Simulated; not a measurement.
# SrHfO3 (Pm-3m): following an unstable mode, part 2 of 2

Which phase does SrHfO3 (Pm-3m) fall into along its unstable mode, and how much energy does it gain?

DFT PBEsol, scalar-relativistic, plane waves, PAW; PAW set soft_1.

So far, highest frequency on the path or at a solved wavevector (cm⁻¹): step 2 (response at finite wavevector) 866. Also lowest frequency on the path (cm⁻¹): step 2 -176.

**4. The mode frozen in, largest atomic shift 0.45 Å**

The atoms are moved along the unstable eigenvector, the largest shift by 0.45 Å, with the cell fixed.

input.yaml

```yaml
crystal:
  lattice:
    - [4.1062438811, 4.1062438811, 0.0]
    - [4.1062438811, 0.0, 4.1062438811]
    - [4.1062438811, 0.0, -4.1062438811]
  atoms:
    - { symbol: Sr, position: [0.5, 0.25, 0.75] }
    - { symbol: Sr, position: [0.5, 0.75, 0.25] }
    - { symbol: Hf, position: [0.0, 0.0, 1.0] }
    - { symbol: Hf, position: [0.0, 0.5, 0.5] }
    - { symbol: O, position: [0.0, 0.75, 0.75] }
    - { symbol: O, position: [0.0, 0.25, 0.25] }
    - { symbol: O, position: [0.5, 0.1952053978, 0.3047946022] }
    - { symbol: O, position: [0.5, 0.8047946022, 0.6952053978] }
    - { symbol: O, position: [-0.1095892044, 0.3047946022, 0.8047946022] }
    - { symbol: O, position: [0.1095892044, 0.6952053978, 0.1952053978] }
kpoints:
  mp_grid: { grid: [6, 6, 6] }
hamiltonian:
  xc: pbesol
  pseudopotentials: { kind: paw, paw: { folder: soft_1 }, xc_functional: pbe }
scf:
  occupations: { method: gaussian, width: 0.02 }
output:
  forces: true
  stress: true
  eigenvalues: true
```

The run is started by

```console
$ dft run input.yaml --threads 4 --pin off --max-ram 10240MiB --backend cpu --events-out ev --progress --plain --runs-dir out
```

Numbers of over 12 decimals in the logs are rounded to 6 here.

The log of the run:

```text
[...]
Crystal: 10 atoms, lattice volume = 138.473 Å³
Basis set: ecut = 420 eV, 2733 PW (Γ), exchange–correlation on 80×80×80 points (8 copies of the dense FFT grid, shifted against one another)
Bands: 65, of which v1, the nominal top of the filled ones, is band 54 counted from 1 (53 counted from 0)
Symmetry: 16 space group operations
[...]
k-points: 30 of 216
[...]
k-point 0: bands = [... 50 lower, 9.9527, 9.9693, 9.9735, 9.9735, 14.1009, 14.1009, 14.3543, 14.8652, ... 4 higher]
  k-point 1: bands = [... 50 lower, 9.8069, 9.8411, 9.8831, 9.9378, 14.3763, 14.3789, 14.6251, 15.2996, ... 4 higher]
  k-point 2: bands = [... 50 lower, 9.5734, 9.7323, 9.7421, 9.8340, 15.0141, 15.0906, 15.2285, 16.1508, ... 4 higher]
  k-point 29: bands = [... 50 lower, 9.2546, 9.8593, 9.8984, 9.8984, 14.7508, 15.9534, 15.9534, 16.4966, ... 4 higher]
[key lines of the parts left out:]
SCF converged after 11 iterations
Free energy (F): -41565.874599 eV
Fermi energy:    12.072508 eV
P = ⅓ Tr σ = -3.4408 GPa (-34.408 kbar)
```

It took 6 s on 4 threads of Arm Neoverse V1, shared host; peak memory 0.62 GiB; 23 s of CPU time.

This step gave:

* pressure: -3.441 GPa
* gap on the k-mesh: 4.057 eV
* energy from the undistorted cell: -31.34 meV/atom

The energy, extrapolated to zero smearing, is -31.34 meV/atom against the undistorted cell.

The run ends at a pressure of -3.44 GPa, with forces up to 0.073 eV/Å.

**5. Energy along the mode, all amplitudes (two of the runs are shown above)**

An imaginary frequency means negative curvature, so the energy should fall and then rise again as anharmonic terms take over.

Numbers from this step:

```yaml
depth_at_the_lowest_point_sampled: 31.34 meV/atom
largest_atomic_shift_at_that_point: 0.45 Å
```

Table of energy from the parent by largest atomic shift:

```tsv
largest atomic shift (Å)	energy from the parent (meV/atom)
0.000	0
0.040	-0.579
0.080	-2.28
0.140	-6.69
0.220	-15.0
0.320	-25.8
0.450	-31.3
0.600	-6.56
```

Displacement at unit largest shift by atom:

```tsv
atom	x (Å)	y (Å)	z (Å)	size
Sr1	0.00	0.00	0.00	0.00
Sr2	0.00	0.00	0.00	0.00
Hf3	0.00	0.00	0.00	0.00
Hf4	0.00	0.00	0.00	0.00
O5	0.00	0.00	0.00	0.00
O6	0.00	0.00	0.00	0.00
O7	0.00	0.00	-1.00	1.00
O8	0.00	0.00	1.00	1.00
O9	0.00	-1.00	0.00	1.00
O10	0.00	1.00	0.00	1.00
```

The lowest of the steps tried is at 0.45 Å, 31.3 meV/atom below the parent; the bottom of the well need not coincide with a step.

**6. Relaxing from the distorted cell**

Starting from the lowest point found, all atoms and the cell are let go, so that strain and other modes of the same symmetry can join in.

Edit input.yaml of step 4 so:

```diff
@@ -22,3 +22,3 @@
 scf:
-  occupations: { method: gaussian, width: 0.02 }
+  occupations: { method: fixed }
 output:
@@ -27 +27,6 @@
   eigenvalues: true
+relax:
+  adjacent_minimum: "off"
+  f_tol: 0.002
+  max_steps: 120
+  cell: { stress_tol: 0.03 }
```

The log of the run:

```text
[...]
Crystal: 10 atoms, lattice volume = 138.473 Å³
Basis set: ecut = 420 eV, 2733 PW (Γ), exchange–correlation on 80×80×80 points (8 copies of the dense FFT grid, shifted against one another)
Bands: 65, of which v1, the nominal top of the filled ones, is band 54 counted from 1 (53 counted from 0)
Symmetry: 16 space group operations
[...]
k-points: 30 of 216
[...]
SCF iter   1: F=—  HF=-41568.307942 eV  |F-HF|=—  |Δ(HF+E_count)|=         —  Δρ=9.24e-2  dr2=9.47e0  ethr=3.10e-3  ⟨swp⟩=5.2  Hψ=6699  notcnv=0  defer=220
[...]
SCF iter  11: F=-41565.874599 eV  HF=-41565.874599 eV  |F-HF|=5.02e-10  |Δ(HF+E_count)|=   1.35e-7  Δρ=2.23e-6  dr2=6.44e-9  ethr=9.26e-11  ⟨swp⟩=3.7  Hψ=8285  notcnv=0
SCF 1 converged in 11 iterations: F = -41565.874599 eV  dr2 = 6.44e-9
[...]
relax step   1: F+E_penalty+E_count = -41565.87459926 eV  Δ(F+E_penalty+E_count) = +0.000e0 eV  max|allowed force component| = 7.304e-2 eV/Å  Δτ_max = 0.0000 Å  P = -3.441 GPa  Ω = 138.473 Å³  (11 SCF iters, dr2 threshold 1.00e-7 eV, accepted)
Crystal: 10 atoms, lattice volume = 133.789 Å³
Basis set: ecut = 420 eV, 2661 PW (Γ), exchange–correlation on 80×80×80 points (8 copies of the dense FFT grid, shifted against one another)
[...]
iter 1 solved again at ethr=1.82e-5 eV; its pass at ethr=3.10e-3 eV (dr2=1.96e-2 eV) is discarded
[...]
SCF iter   7: F=-41565.944151 eV  HF=-41565.944151 eV  |F-HF|=1.46e-10  |Δ(HF+E_count)|=   3.52e-7  Δρ=1.68e-5  dr2=3.11e-7  ethr=5.93e-10  ⟨swp⟩=6.0  Hψ=8579  notcnv=0
SCF 2 converged in 7 iterations: F = -41565.944151 eV  dr2 = 3.11e-7
relax step   2: F+E_penalty+E_count = -41565.94415131 eV  Δ(F+E_penalty+E_count) = -6.955e-2 eV  max|allowed force component| = 1.039e-3 eV/Å  Δτ_max = 0.0255 Å  P = +1.850 GPa  Ω = 133.789 Å³  energy of the carried Pulay correction = +1.109e-2 eV  (7 SCF iters, dr2 threshold 1.00e-6 eV, accepted)
Crystal: 10 atoms, lattice volume = 135.105 Å³
Basis set: ecut = 420 eV, 2677 PW (Γ), exchange–correlation on 80×80×80 points (8 copies of the dense FFT grid, shifted against one another)
[...]
SCF iter   6: F=-41565.949720 eV  HF=-41565.949720 eV  |F-HF|=4.91e-8  |Δ(HF+E_count)|=   1.29e-6  Δρ=7.19e-6  dr2=5.30e-8  ethr=9.26e-10  ⟨swp⟩=6.5  Hψ=9020  notcnv=0
SCF 3 converged in 6 iterations: F = -41565.949720 eV  dr2 = 5.30e-8
relax step   3: F+E_penalty+E_count = -41565.94972029 eV  Δ(F+E_penalty+E_count) = -5.569e-3 eV  max|allowed force component| = 1.051e-2 eV/Å  Δτ_max = 0.0031 Å  P = +0.089 GPa  Ω = 135.105 Å³  energy of the carried Pulay correction = +7.934e-3 eV  (6 SCF iters, dr2 threshold 1.00e-6 eV, accepted)
[...]
relax step   4: F+E_penalty+E_count = -41565.94982950 eV  Δ(F+E_penalty+E_count) = -1.092e-4 eV  max|allowed force component| = 3.921e-3 eV/Å  Δτ_max = 0.0006 Å  P = -0.008 GPa  Ω = 135.170 Å³  energy of the carried Pulay correction = +7.778e-3 eV  (4 SCF iters, dr2 threshold 4.60e-7 eV, accepted)
[...]
relax step   5: F+E_penalty+E_count = -41565.94983747 eV  Δ(F+E_penalty+E_count) = -7.967e-6 eV  max|allowed force component| = 8.241e-4 eV/Å  Δτ_max = 0.0006 Å  P = -0.003 GPa  Ω = 135.171 Å³  energy of the carried Pulay correction = +7.776e-3 eV  (5 SCF iters, dr2 threshold 4.41e-9 eV, accepted)
[...]
relax step   6: F+E_penalty+E_count = -41565.94334705 eV  Δ(F+E_penalty+E_count) = +6.490e-3 eV  max|allowed force component| = 1.137e-3 eV/Å  Δτ_max = 0.0000 Å  P = -0.095 GPa  Ω = 135.171 Å³  stress off target by 1.33e-1 GPa  SCF on the basis re-selected at this cell (its energy is not comparable with the rows above)  (7 SCF iters)
[...]
relax step   7: F+E_penalty+E_count = -41565.94358227 eV  Δ(F+E_penalty+E_count) = -2.352e-4 eV  max|allowed force component| = 2.385e-4 eV/Å  Δτ_max = 0.0007 Å  P = -0.003 GPa  Ω = 135.089 Å³  energy of the carried Pulay correction = +1.949e-4 eV  (4 SCF iters, dr2 threshold 4.43e-8 eV, accepted)
[...]
SCF iter   1: F=—  HF=-41565.943453 eV  |F-HF|=—  |Δ(HF+E_count)|=         —  Δρ=6.19e-6  dr2=3.69e-8  ethr=9.59e-7  ⟨swp⟩=3.9  Hψ=12332  notcnv=0  defer=269
eigensolver tolerance schedule: the retry pair's looser diagonalisation over-reported the residual by 28021.92 of it (diagonalisation noise at an unbounded share of the residual, at the tolerance the schedule requests for it); recorded, not acted on — ethr = c·dr2/N_el stays at c = 1.0e-1
[...]
SCF iter   2: F=—  HF=-41565.943444 eV  |F-HF|=—  |Δ(HF+E_count)|=   9.10e-6  Δρ=4.17e-6  dr2=1.83e-8  ethr=3.42e-11  ⟨swp⟩=4.0  Hψ=6014  notcnv=0  defer=263
[...]
SCF iter   7: F=-41565.943444 eV  HF=-41565.943444 eV  |F-HF|=1.46e-11  |Δ(HF+E_count)|=  1.46e-11  Δρ=2.83e-8  dr2=1.27e-12  ethr=1.00e-12  ⟨swp⟩=5.0  Hψ=6900  notcnv=0
SCF 8 converged in 7 iterations: F = -41565.943444 eV  dr2 = 1.27e-12
[...]
relax step   8: F+E_penalty+E_count = -41565.94344373 eV  Δ(F+E_penalty+E_count) = +1.385e-4 eV  max|allowed force component| = 2.332e-4 eV/Å  Δτ_max = 0.0000 Å  P = -0.004 GPa  Ω = 135.089 Å³  stress off target by 5.82e-3 GPa  SCF on the basis re-selected at this cell (its energy is not comparable with the rows above)  (7 SCF iters)
[...]
SCF converged after 7 iterations
Free energy (F): -41565.943444 eV
[...]
Internal energy: -41565.943444 eV  (E = F + TS)
E sigma→0 (E₀):  -41565.943444 eV
Fermi energy:    10.374405 eV
[...]
--- Forces (eV/Å), atoms counted from 1 ---
  atom   1  Sr     0.00000000    -0.00000000     0.00000000
  atom   2  Sr     0.00000000     0.00000000     0.00000000
  atom   3  Hf     0.00000000     0.00000000     0.00000000
  atom   4  Hf     0.00000000    -0.00000000     0.00000000
  atom   5  O      0.00000000     0.00000000    -0.00000000
  atom   6  O      0.00000000     0.00000000     0.00000000
  atom   7  O      0.00000000     0.00000000    -0.00023319
  atom   8  O      0.00000000     0.00000000     0.00023319
  atom   9  O      0.00000000    -0.00023319     0.00000000
  atom  10  O      0.00000000     0.00023319     0.00000000
  max |Σ_I F_I| component: 6.94e-18 eV/Å
--- Stress (GPa, compression-positive) ---
       -0.000836      -0.000000       0.000000
       -0.000000      -0.005817       0.000000
        0.000000       0.000000      -0.005817
  P = ⅓ Tr σ = -0.0042 GPa (-0.042 kbar)
--- Band table (eV; the first three rows and the last of 30) ---
  k-point 0: bands = [... 50 lower, 10.2581, 10.3006, 10.3744, 10.3744, 14.4677, 14.4677, 14.8708, 15.3724, ... 7 higher]
  k-point 1: bands = [... 50 lower, 10.1525, 10.1861, 10.2371, 10.2625, 14.7444, 14.7445, 15.1513, 15.8080, ... 7 higher]
  k-point 2: bands = [... 50 lower, 9.8901, 10.0490, 10.1097, 10.2052, 15.3805, 15.4775, 15.7620, 16.5391, ... 7 higher]
  k-point 29: bands = [... 50 lower, 9.5665, 10.1799, 10.3143, 10.3143, 15.2441, 16.3317, 16.3317, 16.8611, ... 7 higher]
--- Relaxed structure (6 steps of the walk, 6 accepted, 2 SCFs on fresh bases) ---
  F+E_penalty+E_count = -41565.94344373 eV   max|allowed force component| = 2.332e-4 eV/Å   (the final SCF, on the basis selected at the relaxed cell)
  cell:  # Å, volume = 135.0887 Å³
    - [4.136156, 4.041067, 0]
    - [4.136156, 0, 4.041067]
    - [4.136156, 0, -4.041067]
  atoms:
    - { symbol: Sr, position: [0.5, 0.250000, 0.75] }
    - { symbol: Sr, position: [0.5, 0.75, 0.250000] }
    - { symbol: Hf, position: [0, 0.0, 1.0] }
    - { symbol: Hf, position: [0, 0.5, 0.5] }
    - { symbol: O, position: [0, 0.75, 0.75] }
    - { symbol: O, position: [0, 0.25, 0.25] }
    - { symbol: O, position: [0.5, 0.192537, 0.307463] }
    - { symbol: O, position: [0.5, 0.807463, 0.692537] }
    - { symbol: O, position: [-0.114925, 0.307463, 0.807463] }
    - { symbol: O, position: [0.114925, 0.692537, 0.192537] }
```

Wall time 44 s (4 threads); peak memory 0.64 GiB; 2.9 min of CPU time.

The steps of the relaxation:

```tsv
step	energy less that of the first step (eV)	largest force component (eV/Å)	pressure (GPa)	volume (Å³)
1	0.0000	0.0730	-3.44	138.47
2	-0.0696	0.0010	1.85	133.79
3	-0.0751	0.0105	0.09	135.10
4	-0.0752	0.0039	-0.01	135.17
5	-0.0752	0.0008	0.00	135.17
6*	-0.0687	0.0011	-0.09	135.17
7	-0.0690	0.0002	0.00	135.09
8*	-0.0688	0.0002	0.00	135.09
```

Relaxation steps marked * repeat the geometry before them on a plane-wave basis chosen anew for their cell, so energy and pressure can jump there.

The run keeps the 16 symmetry operations that it works with, so distortions that break them were not tested.

```tsv
conventional cell, symmetrised	before	after	change
a (Å)	5.807	5.715	-1.6 %
b (Å)	5.807	5.715	-1.6 %
c (Å)	8.212	8.272	+0.7 %
volume (Å³/atom)	13.85	13.51	-2.4 %
```

The atoms that moved most (Å, as changes of fractional coordinates times the final cell):

```tsv
atom	dx	dy	dz	length
O8	0.000	0.000	0.022	0.022
O10	0.000	0.022	0.000	0.022
O7	0.000	0.000	-0.022	0.022
O9	0.000	-0.022	0.000	0.022
```

This step gave:

* pressure: -0.004156 GPa
* gap on the k-mesh: 4.093 eV
* volume per atom: 13.51 Å³

The distorted start has space group I4/mcm; the relaxation ends in I4/mcm.

**7. The new phase in its own primitive cell**

The relaxed structure is symmetrised, reduced to its primitive cell and relaxed tightly, as its phonons need.

input.yaml, the sections that differ from step 6:

```yaml
crystal:
  lattice:
    - [-2.85746575, 2.85746575, 4.1361562082]
    - [2.85746575, -2.85746575, 4.1361562082]
    - [2.85746575, 2.85746575, -4.1361562082]
  atoms:
    - { symbol: Sr, position: [0.75, 0.25, 0.5] }
    - { symbol: Sr, position: [0.25, 0.75, 0.5] }
    - { symbol: Hf, position: [0.0, 0.0, 0.0] }
    - { symbol: Hf, position: [0.5, 0.5, 0.0] }
    - { symbol: O, position: [0.75, 0.75, 0.0] }
    - { symbol: O, position: [0.25, 0.25, 0.0] }
    - { symbol: O, position: [0.3074625136, 0.1925374864, 0.5] }
    - { symbol: O, position: [0.6925374864, 0.8074625136, 0.5] }
    - { symbol: O, position: [0.8074625136, 0.3074625136, 0.1149250271] }
    - { symbol: O, position: [0.1925374864, 0.6925374864, 0.8850749729] }
relax:
  adjacent_minimum: "off"
  f_tol: 0.001
  max_steps: 60
  cell: { stress_tol: 0.01 }
# kpoints, hamiltonian, scf, output: as in step 6
```

The log of the run:

```text
[...]
Crystal: 10 atoms, lattice volume = 135.089 Å³
Basis set: ecut = 420 eV, 2677 PW (Γ), exchange–correlation on 80×80×80 points (8 copies of the dense FFT grid, shifted against one another)
Bands: 65, of which v1, the nominal top of the filled ones, is band 54 counted from 1 (53 counted from 0)
Symmetry: 16 space group operations
[...]
k-points: 30 of 216
[...]
- { symbol: Hf, position: [0.0, 0.0, 0.0] }
    - { symbol: Hf, position: [0.500000, 0.500000, 0.0] }
    - { symbol: O, position: [0.75, 0.75, 0.0] }
    - { symbol: O, position: [0.250000, 0.250000, 0.0] }
    - { symbol: O, position: [0.307462513575, 0.192537486425, 0.5] }
    - { symbol: O, position: [0.692537486425, 0.807462513575, 0.5] }
    - { symbol: O, position: [0.807462513575, 0.307462513575, 0.11492502715] }
    - { symbol: O, position: [0.192537, 0.692537486425, 0.88507497285] }
[key lines of the parts left out:]
SCF converged after 8 iterations
Free energy (F): -41565.943444 eV
Fermi energy:    10.374405 eV
P = ⅓ Tr σ = -0.0042 GPa (-0.042 kbar)
```

The job ended after 13 s (4 threads; peak memory 0.64 GiB; 51 s of CPU time).

Little changed from the start: no atom moved by 0.005 Å and no cell edge by 0.1 %.

Numbers from this step:

```yaml
pressure: -0.004158 GPa
direct_gap_on_mesh: 4.093 eV
```

The largest force component left is 0.16 meV/Å and the pressure is -0.004 GPa, within the tolerances set. The cell now holds 13.51 Å³/atom.

**8. Results**

```
unstable mode of the parent                                                      : q = (-0.5, -0.5, -0.5), 176i cm⁻¹
depth at the lowest point sampled                                                : 31.3 meV/atom
largest atomic shift at that point                                               : 0.45 Å
space group reached (within 0.01 Å)                                              : I4/mcm
energy gained over the parent (first relaxation, on the mesh of the frozen mode) : 38.2 meV/atom
volume per atom, phase reached                                                   : 13.5 Å³
gap on the k-mesh, phase reached                                                 : 4.09 eV
```

In words: Along this mode the structure falls into I4/mcm, 38.2 meV/atom below the parent. At the parent's cell the well is 31.34 meV/atom deep on the steps tried, with its lowest point at a shift of 0.45 Å. Relaxing atoms and cell changes the gain by +6.88 meV/atom against the lowest step (energies at zero smearing). The modes of the phase reached were not computed on this path. Of the 4 patterns followed to their end from this parent, this one ends 4.26 meV/atom above the lowest, Imma. Each path keeps the symmetry of its pattern, so a lower phase may lie along a pattern not tried. Spin-orbit coupling is left out, which can matter for the heavy elements here. The PAW files were made for PBE and serve the other functionals too.

[Logs are printed without paths, hosts, clocks, repeated set-up lines and the standing remarks that a program may print on its own settings, such as how far it seeks lower states.]

[Hosts, paths, dates, database ids (printed as entryN), source tags and the programs' standing remarks are cut or masked in the printed files.]
